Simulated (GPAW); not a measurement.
# A resonance of the V K edge of VAg3O4 (I-42m) against bond length

The cell was scaled uniformly, with the atoms at fixed fractional places, and the V K spectrum of atom 7 (4 O at 1.71 Å (tetrahedral, site symmetry -42m) at V × 1) was computed each time (GPAW, LDA + U (V 4 eV), full core hole (charged cell), 16-atom cell with 5.0 Å between holes, 3×3×2 k points, dipole transitions, Gaussian full width 1.01 eV up to 4 eV, rising linearly to 3.5 eV at 25 eV). One of the maxima over 12 eV that can be followed through the series is drawn at random; its energy counts from each run's own zero, the lowest empty level, and is refined by a parabola through three grid points.

| volume | nearest distance R (Å) | maximum (eV) |
| --- | --- | --- |
| V × 0.97 | 1.691 | 14.77 |
| V × 1 | 1.709 | 14.51 |
| V × 1.03 | 1.726 | 14.27 |
| V × 1.06 | 1.742 | ? |

A scattering resonance should follow E = a + b/R². Fit this to the given rows and predict the maximum at V × 1.06.

With x = 1/R²: 0.34971, 0.34239 and 0.33567 Å⁻², mean 0.34259; the mean of E is 14.517 eV. Σ(x − x̄)(E − Ē) = 0.003512 and Σ(x − x̄)² = 9.862e-05, so b = 35.6 eV Å² and a = 14.517 − 35.6 × 0.34259 = 2.32 eV. The line passes the given rows within 0.00 eV. At R = 1.742 Å, x = 0.32954 and E = 14.05 eV. The run gives 14.03 eV: the extrapolation misses by +0.02 eV, against a total move of 0.74 eV over the series. The offset a shouldn't be read as the rule's energy origin: the zero itself moves with volume. Over so small a range of R any smooth trend fits this form. The hole lies in one spin channel, while the script sums the empty states of both and takes the lower zero; where the two channels are split, this blurs and shifts the curve. Quadrupole 1s→3d transitions, which feed the pre-edge, are not in the dipole spectrum.

Wall times in the study that this comes from, which may hold more runs than are used here (GPAW, LDA+U, spin-polarised, VAg3O4, 16 atoms, cutoff 500 eV), all on 4 MPI ranks of Intel Xeon Platinum 8488C (Sapphire Rapids), shared host:

| run | k-mesh | spectrum's k-mesh | empty bands | core hole | wall time |
| --- | --- | --- | --- | --- | --- |
| SCF | 2×3×3 | – | – | – | 61 s |
| core-level spectrum | 3×3×2 | 3×3×2 | 156 | FCH | 2.5 min |
| core-level spectrum | 3×3×2 | 3×3×2 | 152 | FCH | 2.4 min |
| core-level spectrum | 3×3×2 | 3×3×2 | 160 | FCH | 2.9 min |
| core-level spectrum | 3×3×2 | 3×3×2 | 165 | FCH | 3.1 min |

[Hosts, paths, dates, database ids (printed as entryN), source tags and the programs' standing remarks are cut or masked in the printed files.]

[Lists of maxima count a maximum above −3 eV only where it reaches 4 % of the highest in the window and stands out from its surroundings by 2 % of it (1.5 % where it reaches 55 %); shoulders and weaker maxima are passed over, and of the rest the first, up to two pre-edge ones and the few strongest are named.]
